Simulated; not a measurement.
**Al_H (+1) in a 64-atom cell of AlH3 (Fd-3m)**

How does the lattice of AlH3 (Fd-3m) respond to Al_H at charge +1, and which states lie at the filling edge? The model is a cell of 64 host atoms with 1 H taken out and 1 Al put in.

Method: plane-wave PAW DFT, PBEsol and r2SCAN; relaxation and single points of a defect supercell at fixed charge in a uniform background.

## Step 1: The structure

The cell holds 64 atoms: 17 Al and 47 H. Its edges and angles: a = 9.021 Å, b = 9.021 Å, c = 9.021 Å, α = 90.0°, β = 90.0°, γ = 90.0°. It derives from AlH3 (space group Fd-3m). Nearest the centre at fractional (0.500, 0.697, 0.500): Al32 at 0.00 Å, Al16 at 1.72 Å, Al6 at 1.72 Å, H58 at 2.36 Å, H48 at 2.36 Å, H42 at 2.36 Å, H64 at 2.36 Å, H20 at 2.51 Å. The cell carries charge +1.

Known beforehand: the electronic dielectric constant, 3.61, and the static one, 7.73, from a response run on this crystal (DFPT, PBEsol) at that run's own cell.

The cell's shortest repeat is 9.0 Å.

Spin is on, and the cell's moment is fixed at 1 μB.

## Step 2: Relaxing the atoms, PBEsol

Random displacements of about 0.05 Å break the site symmetry at the start, so that the relaxation can reach a distorted minimum if there is one. Forces are taken at one point at (¼, ¼, ¼). The cell holds 1 electron fewer than the neutral one, with a uniform background that keeps it neutral on the whole. The electron count is odd, so at least one spin is unpaired; this run locks the moment at 1 μB.

The input, qp1_M1.relax/input.yaml:

```yaml
crystal:
  lattice:
    - [9.02102757, 0.0, 0.0]
    - [0.0, 9.02102757, 0.0]
    - [0.0, 0.0, 9.02102757]
  atoms:
    - { symbol: Al, position: [0.125, 0.375, 0.875] }
    - { symbol: Al, position: [0.125, 0.875, 0.375] }
    - { symbol: Al, position: [0.625, 0.375, 0.375] }
    - { symbol: Al, position: [0.625, 0.875, 0.875] }
    - { symbol: Al, position: [0.375, 0.125, 0.875] }
    - { symbol: Al, position: [0.375, 0.625, 0.375] }
    - { symbol: Al, position: [0.875, 0.125, 0.375] }
    - { symbol: Al, position: [0.875, 0.625, 0.875] }
    - { symbol: Al, position: [0.375, 0.375, 0.625] }
    - { symbol: Al, position: [0.375, 0.875, 0.125] }
    - { symbol: Al, position: [0.875, 0.375, 0.125] }
    - { symbol: Al, position: [0.875, 0.875, 0.625] }
    - { symbol: Al, position: [0.125, 0.125, 0.625] }
    - { symbol: Al, position: [0.125, 0.625, 0.125] }
    - { symbol: Al, position: [0.625, 0.125, 0.125] }
    - { symbol: Al, position: [0.625, 0.625, 0.625] }
    - { symbol: H, position: [0.0, 0.0, 0.30329928] }
    - { symbol: H, position: [0.0, 0.5, 0.80329928] }
    - { symbol: H, position: [0.5, 0.0, 0.80329928] }
    - { symbol: H, position: [0.5, 0.5, 0.30329928] }
    - { symbol: H, position: [0.0, 0.0, 0.69670072] }
    - { symbol: H, position: [0.0, 0.5, 0.19670072] }
    - { symbol: H, position: [0.5, 0.0, 0.19670072] }
    - { symbol: H, position: [0.5, 0.5, 0.69670072] }
    - { symbol: H, position: [0.0, 0.30329928, 0.0] }
    - { symbol: H, position: [0.0, 0.80329928, 0.5] }
    - { symbol: H, position: [0.5, 0.30329928, 0.5] }
    - { symbol: H, position: [0.5, 0.80329928, 0.0] }
    - { symbol: H, position: [0.0, 0.19670072, 0.5] }
    - { symbol: H, position: [0.0, 0.69670072, 0.0] }
    - { symbol: H, position: [0.5, 0.19670072, 0.0] }
    - { symbol: H, position: [0.5, 0.69670072, 0.5] }
    - { symbol: H, position: [0.30329928, 0.0, 0.0] }
    - { symbol: H, position: [0.30329928, 0.5, 0.5] }
    - { symbol: H, position: [0.80329928, 0.0, 0.5] }
    - { symbol: H, position: [0.80329928, 0.5, 0.0] }
    - { symbol: H, position: [0.19670072, 0.0, 0.5] }
    - { symbol: H, position: [0.19670072, 0.5, 0.0] }
    - { symbol: H, position: [0.69670072, 0.0, 0.0] }
    - { symbol: H, position: [0.69670072, 0.5, 0.5] }
    - { symbol: H, position: [0.25, 0.25, 0.94670072] }
    - { symbol: H, position: [0.25, 0.75, 0.44670072] }
    - { symbol: H, position: [0.75, 0.25, 0.44670072] }
    - { symbol: H, position: [0.75, 0.75, 0.94670072] }
    - { symbol: H, position: [0.25, 0.25, 0.55329928] }
    - { symbol: H, position: [0.25, 0.75, 0.05329928] }
    - { symbol: H, position: [0.75, 0.25, 0.05329928] }
    - { symbol: H, position: [0.75, 0.75, 0.55329928] }
    - { symbol: H, position: [0.25, 0.44670072, 0.75] }
    - { symbol: H, position: [0.25, 0.94670072, 0.25] }
    - { symbol: H, position: [0.75, 0.44670072, 0.25] }
    - { symbol: H, position: [0.75, 0.94670072, 0.75] }
    - { symbol: H, position: [0.25, 0.05329928, 0.75] }
    - { symbol: H, position: [0.25, 0.55329928, 0.25] }
    - { symbol: H, position: [0.75, 0.05329928, 0.25] }
    - { symbol: H, position: [0.75, 0.55329928, 0.75] }
    - { symbol: H, position: [0.44670072, 0.25, 0.75] }
    - { symbol: H, position: [0.44670072, 0.75, 0.25] }
    - { symbol: H, position: [0.94670072, 0.25, 0.25] }
    - { symbol: H, position: [0.94670072, 0.75, 0.75] }
    - { symbol: H, position: [0.05329928, 0.25, 0.75] }
    - { symbol: H, position: [0.05329928, 0.75, 0.25] }
    - { symbol: H, position: [0.55329928, 0.25, 0.25] }
    - { symbol: H, position: [0.55329928, 0.75, 0.75] }
  supercell: [1, 1, 1]
  defects: [{ substitution: { at: 31, symbol: Al } }]
total_charge: 1
basis:
  ecutwfc: 420
  xc_grid: 2
hamiltonian:
  xc: pbesol
kpoints:
  mp_grid: { grid: [1, 1, 1], shift: [0.25, 0.25, 0.25] }
magnetization:
  spin_polarized: true
  initial_magnetization: 1
  spin_locking: { lock_magnetization: hard }
scf:
  occupations: { method: fixed }
  max_iter: 80
output:
  forces: true
  charged_corrections: { epsilon: 3.61, static_epsilon: 7.73 }
relax:
  f_tol: 0.02
  max_steps: 80
  random_displacement: { amplitude: 0.05, seed: 3763 }
checkpoint:
  write: "../qp1_M1.relax.run"
  compress: false
  write_wavefunctions: true
  write_every: 100000
```

Command:

```bash
$ dft run input.yaml --threads 4 --pin off --max-ram 7536MiB --backend cpu --events-out ev --progress --plain --runs-dir out
```

Numbers of over 12 decimals in the logs are rounded to 6 here.

The program printed:

```text
[... repeated set-up lines and file paths are left out, and long positions are rounded to six places ...]
Engine: dft, aarch64-unknown-linux-gnu
Pseudopotentials: kind: paw
Pseudopotential: Al, paw, valence charge 3, recommended cutoff 420 eV (normal), Al.paw
Pseudopotential: H, paw, valence charge 1, recommended cutoff 420 eV (normal), H.paw
Functional definition: PBEsol
  exchange = pbesol_x
  correlation = pbesol_c
Crystal: 64 atoms, lattice volume = 734.122 Å³
Basis set: ecut = 420 eV, 14363 PW (Γ), exchange–correlation on 128×128×128 points (8 copies of the dense FFT grid, shifted against one another)
Bands: 113, of which v1, the nominal top of the filled ones, is band 49 counted from 1 (48 counted from 0)
Symmetry: 1 space group operations
k-points: 1
Non-local potential: Al, projectors of the file, l = 0: 2, l = 1: 2, l = 2: 1
Non-local potential: H, projectors of the file, l = 0: 2, l = 1: 1
PAW form: soft (Blöchl's): semilocal exchange-correlation on the pseudo side does not see the compensation charge
PAW frozen core: Al, regenerated for the run's functional, and the local potential with it (the file was generated under x = pbe(κ = 0.804, μ = 0.219515), c = pbe(β = 0.066725))
PAW one-centre angular grid: Al, 110 points (default); XC on 64 Gauss nodes
PAW one-centre angular grid: H, 110 points (default); XC on 64 Gauss nodes
Initial density: superposition of atomic densities (chi_scale 0.1, normalization cell, long waves kept (reshape's long-wave potential 0.07 eV rms))
Starting moments: Σ|m| = 1 μB on 64 of 64 sites
Initial wavefunctions: pseudopotential atomic-orbital guess
Functional: x = pbesol(κ = 0.804, μ = 0.123457), c = pbesol(β = 0.046)
SCF iter   1: F=—  HF=-9652.874833 eV  |F-HF|=—  |Δ(HF+E_count)|=         —  Δρ=3.77e-2 (↑3.77e-2 ↓3.74e-2)  dr2=3.65e1  dr2_m=8.05e-2  M=1.000 μB ∫|m|=1.017 μB  β_m=0.30  ethr=3.10e-3  ⟨swp⟩=5.0  Hψ=786  notcnv=0  defer=116
preconditioner: auto → Resta (q_TF=auto, 1.947 Å⁻¹)  ε∞=2.4  [insulator: Δε(μ)=1.278 eV  Ē_g=11.224 eV  n_scr=80 (ndim 8)  ℏωp=13.5 eV  f_vac=0.007  ε∞_Penn≈2.4]
spin=Collinear: Resta preconditioning applied to the charge; magnetization (m = ρ↑ − ρ↓) channel mixes plain (no charge-response kernel on spin).
SCF iter   2: F=—  HF=-9646.073912 eV  |F-HF|=—  |Δ(HF+E_count)|=    6.80e0  Δρ=2.54e-2 (↑2.54e-2 ↓2.52e-2)  dr2=1.76e1  dr2_m=4.33e-2  M=1.000 μB ∫|m|=1.015 μB  β_m=0.63  ethr=3.10e-3  ⟨swp⟩=3.0  Hψ=343  notcnv=0  defer=124
SCF iter   3: F=—  HF=-9639.646485 eV  |F-HF|=—  |Δ(HF+E_count)|=    6.43e0  Δρ=2.19e-3 (↑2.19e-3 ↓2.09e-3)  dr2=1.75e-1  dr2_m=3.76e-4  M=1.000 μB ∫|m|=1.046 μB  β_m=0.79  ethr=3.10e-3  ⟨swp⟩=3.0  Hψ=218  notcnv=0  defer=125
SCF iter   4: F=—  HF=-9639.780761 eV  |F-HF|=—  |Δ(HF+E_count)|=   1.34e-1  Δρ=5.39e-4 (↑5.39e-4 ↓5.34e-4)  dr2=2.27e-2  dr2_m=7.05e-5  M=1.000 μB ∫|m|=1.048 μB  β_m=0.88  ethr=1.80e-4  ⟨swp⟩=3.0  Hψ=335  notcnv=0  defer=125
SCF iter   5: F=—  HF=-9639.818237 eV  |F-HF|=—  |Δ(HF+E_count)|=   3.75e-2  Δρ=1.61e-4 (↑1.61e-4 ↓1.51e-4)  dr2=2.17e-3  dr2_m=6.33e-6  M=1.000 μB ∫|m|=1.051 μB  β_m=0.86  ethr=2.34e-5  ⟨swp⟩=3.0  Hψ=209  notcnv=0  defer=125
SCF iter   6: F=—  HF=-9639.821358 eV  |F-HF|=—  |Δ(HF+E_count)|=   3.12e-3  Δρ=4.93e-5 (↑4.93e-5 ↓4.86e-5)  dr2=9.87e-5  dr2_m=1.96e-7  M=1.000 μB ∫|m|=1.051 μB  β_m=0.93  ethr=2.23e-6  ⟨swp⟩=2.0  Hψ=310  notcnv=0  defer=125
SCF iter   7: F=—  HF=-9639.821803 eV  |F-HF|=—  |Δ(HF+E_count)|=   4.45e-4  Δρ=1.05e-5 (↑1.04e-5 ↓1.05e-5)  dr2=5.46e-6  dr2_m=2.49e-8  M=1.000 μB ∫|m|=1.051 μB  β_m=0.92  ethr=1.03e-8  ⟨swp⟩=5.0  Hψ=574  notcnv=0
SCF iter   8: F=-9639.821819 eV  HF=-9639.821818 eV  |F-HF|=9.53e-7  |Δ(HF+E_count)|=   1.46e-5  Δρ=2.98e-6 (↑2.86e-6 ↓2.98e-6)  dr2=5.93e-7  dr2_m=1.63e-9  M=1.000 μB ∫|m|=1.051 μB  ethr=5.63e-9  ⟨swp⟩=2.0  Hψ=523  notcnv=0
SCF 1 converged in 8 iterations: F = -9639.821819 eV  dr2 = 5.93e-7
  greatest PAW one-centre occupation: 0.719 electrons in one spin orbital (limit 2), on the Al atom at site 31 (counted from 0), in its partial waves of l = 0
relax step   1: F+E_penalty+E_count = -9639.82181880 eV  Δ(F+E_penalty+E_count) = +0.000e0 eV  max|allowed force component| = 1.313e1 eV/Å  Δτ_max = 0.0000 Å  (8 SCF iters, dr2 threshold 1.00e-5 eV, accepted)
[... the SCF cycles and remarks between the steps are left out from here to the last step ...]
relax step   2: F+E_penalty+E_count = -9645.99853129 eV  Δ(F+E_penalty+E_count) = -6.177e0 eV  max|allowed force component| = 5.910e0 eV/Å  Δτ_max = 0.1948 Å  (6 SCF iters, dr2 threshold 1.00e-4 eV, accepted)
relax step   3: F+E_penalty+E_count = -9648.29562958 eV  Δ(F+E_penalty+E_count) = -2.297e0 eV  max|allowed force component| = 4.721e0 eV/Å  Δτ_max = 0.1949 Å  (9 SCF iters, dr2 threshold 1.00e-4 eV, accepted)
relax step   4: F+E_penalty+E_count = -9649.48435225 eV  Δ(F+E_penalty+E_count) = -1.189e0 eV  max|allowed force component| = 3.504e0 eV/Å  Δτ_max = 0.1950 Å  (7 SCF iters, dr2 threshold 1.00e-4 eV, accepted)
relax step   5: F+E_penalty+E_count = -9650.26215227 eV  Δ(F+E_penalty+E_count) = -7.778e-1 eV  max|allowed force component| = 2.199e0 eV/Å  Δτ_max = 0.1967 Å  (6 SCF iters, dr2 threshold 1.00e-4 eV, accepted)
relax step   6: F+E_penalty+E_count = -9650.73311604 eV  Δ(F+E_penalty+E_count) = -4.710e-1 eV  max|allowed force component| = 1.222e0 eV/Å  Δτ_max = 0.1952 Å  (5 SCF iters, dr2 threshold 1.00e-4 eV, accepted)
relax step   7: F+E_penalty+E_count = -9651.02147332 eV  Δ(F+E_penalty+E_count) = -2.884e-1 eV  max|allowed force component| = 7.896e-1 eV/Å  Δτ_max = 0.2000 Å  (6 SCF iters, dr2 threshold 1.00e-4 eV, accepted)
relax step   8: F+E_penalty+E_count = -9651.20785395 eV  Δ(F+E_penalty+E_count) = -1.864e-1 eV  max|allowed force component| = 3.613e-1 eV/Å  Δτ_max = 0.1948 Å  (6 SCF iters, dr2 threshold 1.00e-4 eV, accepted)
relax step   9: F+E_penalty+E_count = -9651.31473778 eV  Δ(F+E_penalty+E_count) = -1.069e-1 eV  max|allowed force component| = 1.605e-1 eV/Å  Δτ_max = 0.2000 Å  (7 SCF iters, dr2 threshold 2.73e-5 eV, accepted)
relax step  10: F+E_penalty+E_count = -9651.35712159 eV  Δ(F+E_penalty+E_count) = -4.238e-2 eV  max|allowed force component| = 8.652e-2 eV/Å  Δτ_max = 0.2000 Å  (7 SCF iters, dr2 threshold 5.08e-6 eV, accepted)
relax step  11: F+E_penalty+E_count = -9651.36207119 eV  Δ(F+E_penalty+E_count) = -4.950e-3 eV  max|allowed force component| = 4.140e-2 eV/Å  Δτ_max = 0.1801 Å  (7 SCF iters, dr2 threshold 1.48e-6 eV, accepted)
SCF iter   1: F=—  HF=-9651.369354 eV  |F-HF|=—  |Δ(HF+E_count)|=         —  Δρ=7.54e-4 (↑7.14e-4 ↓7.54e-4)  dr2=1.27e-2  dr2_m=3.65e-5  M=1.000 μB ∫|m|=1.069 μB  β_m=0.30  ethr=1.23e-4  ⟨swp⟩=5.0  Hψ=427  notcnv=0  defer=124
SCF iter   2: F=—  HF=-9651.367388 eV  |F-HF|=—  |Δ(HF+E_count)|=   1.97e-3  Δρ=5.28e-4 (↑5.01e-4 ↓5.28e-4)  dr2=6.01e-3  dr2_m=1.89e-5  M=1.000 μB ∫|m|=1.069 μB  β_m=0.64  ethr=1.31e-5  ⟨swp⟩=1.0  Hψ=242  notcnv=0  defer=117
SCF iter   3: F=—  HF=-9651.365718 eV  |F-HF|=—  |Δ(HF+E_count)|=   1.67e-3  Δρ=2.84e-5 (↑2.62e-5 ↓2.84e-5)  dr2=2.29e-5  dr2_m=3.95e-7  M=1.000 μB ∫|m|=1.069 μB  β_m=0.71  ethr=6.20e-6  ⟨swp⟩=2.0  Hψ=196  notcnv=0  defer=122
SCF iter   4: F=—  HF=-9651.365906 eV  |F-HF|=—  |Δ(HF+E_count)|=   1.88e-4  Δρ=6.60e-6 (↑6.24e-6 ↓6.60e-6)  dr2=1.41e-6  dr2_m=3.52e-8  M=1.000 μB ∫|m|=1.069 μB  β_m=0.78  ethr=2.36e-8  ⟨swp⟩=2.0  Hψ=195  notcnv=0  defer=112
SCF iter   5: F=—  HF=-9651.365906 eV  |F-HF|=—  |Δ(HF+E_count)|=   7.61e-7  Δρ=1.76e-6 (↑1.74e-6 ↓1.76e-6)  dr2=1.42e-7  dr2_m=3.77e-9  M=1.000 μB ∫|m|=1.069 μB  β_m=0.83  ethr=1.03e-10  ⟨swp⟩=4.5  Hψ=526  notcnv=0
iter 6 did not close the SCF: its close was put off for a magnetic moment that had not settled (scf_convergence_deferred on its scf_iter line)
SCF iter   6: F=-9651.365906 eV  HF=-9651.365906 eV  |F-HF|=1.51e-8  |Δ(HF+E_count)|=   1.39e-7  Δρ=5.00e-7 (↑5.00e-7 ↓4.71e-7)  dr2=1.28e-8  dr2_m=2.35e-10  M=1.000 μB ∫|m|=1.069 μB  β_m=0.91  ethr=1.03e-10  ⟨swp⟩=4.0  Hψ=430  notcnv=0
SCF iter   7: F=-9651.365906 eV  HF=-9651.365906 eV  |F-HF|=8.42e-10  |Δ(HF+E_count)|=   1.83e-8  Δρ=1.19e-7 (↑1.17e-7 ↓1.19e-7)  dr2=1.08e-9  dr2_m=5.52e-12  M=1.000 μB ∫|m|=1.069 μB  ethr=1.32e-11  ⟨swp⟩=1.0  Hψ=445  notcnv=0
SCF 12 converged in 7 iterations: F = -9651.365906 eV  dr2 = 1.08e-9
relax step  12: F+E_penalty+E_count = -9651.36590645 eV  Δ(F+E_penalty+E_count) = -3.835e-3 eV  max|allowed force component| = 1.368e-2 eV/Å  Δτ_max = 0.0581 Å  (7 SCF iters, accepted)
NSCF: frozen V_eff on 1 k-points
the band table was solved once a step of the walk had ended and its energy, with any forces and stress, was formed, with the checks that follow a solve (1731 applications of the Hamiltonian). They found nothing against the state; [...]
SCF converged after 7 iterations
Stability checked in part: among states of this total moment the steps that led to this state did not find it unstable. No probe was made; neither looks for a lower state of another moment (fixed_total_moment; see scf.lower_state_search)
Magnetization: 1.0000 μB (49.0000 up, 48.0000 down)
Absolute magnetization: 1.0753 μB (∫|ρ↑−ρ↓|, with the PAW one-centre terms)
Spin contamination: 0.0040 ħ² per cell (⟨S²⟩ above its minimum at these occupations)
Per-site moments (μB) at R_I (Å): [(0.00103147, 0.705903), (0.0017156, 0.698161), (0.00243588, 0.704120), [... 61 left out ...]
Free energy (F): -9651.365906 eV
Harris-Foulkes:  -9651.365906 eV  (|F-HF|=8.42e-10)
Internal energy: -9651.365906 eV  (E = F + TS)
E sigma→0 (E₀):  -9651.365906 eV
Fermi energy:    1.139562 (↑ 1.139562, ↓ -0.026364) eV
--- Per-component energies (eV) ---
  E_band       = -364.615969
  E_kinetic    = 1040.235486
  E_local      = -1527.218631  (includes V_loc(G=0)·N_el)
  E_nonlocal   = 235.565874
  E_hartree    = 500.943002
  E_xc         = -1076.025017
  E_vxc        = -1024.970477  (∫ρ·V_xc dr)
  E_paw        = -7752.564262  (= ΣΔE_a)
  E_vpaw       = -90.056009  (= ΣTr[D̂ρ^β])
  E_aug_tail   = -0.058191  (compensation charges beyond the density's cutoff)
  E_ewald      = -1072.569531
  E_core_change = 0.325363  (= ΣΔE_core)
  E_smearing   = -0.000000  (= −TS)
  E_closure    = -0.000000  (closes the sum)
  E_deformation_potential = 7.751062  (in the stress; not in F)
  Σ components = -9651.365906   (vs F -9651.365906, Δ=0.00e0)
--- Forces (eV/Å), atoms counted from 1 ---
  atom   1  Al    -0.00337061     0.00067192     0.00460151
  atom   2  Al    -0.00719689    -0.01182140    -0.00643713
  [... 3 atoms left out ...]
  atom   6  Al    -0.00603398    -0.00937754     0.00196567
  [... 9 atoms left out ...]
  atom  16  Al     0.00169786    -0.00432419     0.00002938
  [... 3 atoms left out ...]
  atom  20  H     -0.00562697     0.00157651     0.00274834
  [... 3 atoms left out ...]
  atom  24  H      0.00306036     0.00635605    -0.00413954
  [... 7 atoms left out ...]
  atom  32  Al    -0.00285401     0.00084577    -0.00140280
  [... 1 atom left out ...]
  atom  34  H      0.00423066     0.00362256    -0.00898799
  [... 7 atoms left out ...]
  atom  42  H      0.00611645    -0.00123057     0.00062613
  [... 5 atoms left out ...]
  atom  48  H     -0.00376917     0.00102776    -0.00282239
  [... 9 atoms left out ...]
  atom  58  H      0.00298974    -0.00319477     0.01051409
  [... 5 atoms left out ...]
  atom  64  H     -0.00351247     0.00025867    -0.00660402
  max |Σ_I F_I| component: 7.76e-6 eV/Å
--- Charged-cell corrections in eV (Makov–Payne, q = +1.000 e, ε = 7.730) ---
  F (periodic)     = -9651.365906  (uncorrected; the corrections below are reported, never added to it)
  E_corr1          = +0.292948  (monopole, q²α_M/2εL)
  F Makov-Payne    = -9651.072958  (F + E_corr1; no measured alignment; for a localised charge, not one spread in a band: unchecked)
  no potential alignment in this run, which stands beside a crystal: run the host's input off dft write-host-input, and read the two finished runs by dft place-levels (neither reads a slab, a wire or a sheet, whose cell leaves a vacuum)
--- Band table (eV) ---
  k-point 0 ↑: bands = ["-8.8587", "-8.3130", "-8.1347", "-8.0941", [... 105 left out ...] "9.6886", "9.7014", "9.9311", "9.9365"]
  k-point 0 ↓: bands = ["-8.7960", "-8.2854", "-8.1185", "-8.0436", [... 105 left out ...] "9.7178", "9.7460", "9.9568", "9.9642"]
--- Relaxed structure (12 steps of the walk, 12 accepted, 0 SCFs on fresh bases) ---
  F+E_penalty+E_count = -9651.36590645 eV   max|allowed force component| = 1.368e-2 eV/Å
  atoms:
    - { symbol: Al, position: [0.123486, 0.373977, 0.875354] }
    - { symbol: Al, position: [0.121885, 0.875313, 0.379754] }
    [... 3 atoms left out ...]
    - { symbol: Al, position: [0.369706, 0.593322, 0.370228] }
    [... 9 atoms left out ...]
    - { symbol: Al, position: [0.622173, 0.627553, 0.622844] }
    [... 3 atoms left out ...]
    - { symbol: H, position: [0.501299, 0.487667, 0.292934] }
    [... 3 atoms left out ...]
    - { symbol: H, position: [0.490765, 0.506080, 0.689884] }
    [... 7 atoms left out ...]
    - { symbol: Al, position: [0.453240, 0.867638, 0.453720] }
    [... 1 atom left out ...]
    - { symbol: H, position: [0.292414, 0.487731, 0.501979] }
    [... 7 atoms left out ...]
    - { symbol: H, position: [0.268441, 0.749423, 0.448771] }
    [... 5 atoms left out ...]
    - { symbol: H, position: [0.746393, 0.752294, 0.547412] }
    [... 9 atoms left out ...]
    - { symbol: H, position: [0.448170, 0.749405, 0.268875] }
    [... 5 atoms left out ...]
    - { symbol: H, position: [0.546804, 0.752228, 0.747137] }
```

Elapsed: 74 s, on 4 threads of Arm Neoverse V1, shared host; peak memory 1.2 GiB; 4.8 min of CPU time.

The steps of the relaxation:

```
step  energy less that of the first step (eV)  largest force component (eV/Å)
   1                                   0.0000                         13.1282
   2                                  -6.1767                          5.9096
   3                                  -8.4738                          4.7213
   4                                  -9.6625                          3.5043
   5                                 -10.4403                          2.1988
   6                                 -10.9113                          1.2219
   7                                 -11.1997                          0.7896
   8                                 -11.3860                          0.3613
   9                                 -11.4929                          0.1605
  10                                 -11.5353                          0.0865
  11                                 -11.5403                          0.0414
  12                                 -11.5441                          0.0137
```

The atoms that moved most (Å, from the sites as typed, ahead of the random displacement, the mean shift of all atoms taken out):

```csv
atom,dx,dy,dz,length
Al32,-0.420,1.543,-0.421,1.654
Al6,-0.046,-0.284,-0.047,0.292
H50,0.199,-0.069,0.199,0.290
H42,0.168,-0.004,0.015,0.169
H58,0.015,-0.004,0.167,0.167
H20,0.013,-0.110,-0.097,0.147
H34,-0.097,-0.109,0.014,0.146
H54,-0.050,-0.105,-0.049,0.126
```

The largest force component ends at 0.0137 eV/Å, within the tolerance of 0.02 eV/Å. The energy fell by 11.54 eV, counted from the randomly displaced start.

Neighbours of Al32 at the end:

```
atom  distance (Å)
 H42         1.979
 H58         1.980
 H50         2.401
 H23         2.594
 H37         2.596
 Al6         2.694
 H48         2.965
 H64         2.967
```

(Continued in part 2 of 2.)

[Logs are printed without paths, hosts, clocks, repeated set-up lines and the standing remarks that a program may print on its own settings, such as how far it seeks lower states.]

[Hosts, paths, dates, database ids (printed as entryN), source tags and the programs' standing remarks are cut or masked in the printed files.]

[A defect's name tells the site on which it was built; relaxed atoms can leave that site.]

[For some hosts the program warned that the k-mesh of the response run may be too coarse for force constants and the static dielectric constant; such warnings are not shown here.]
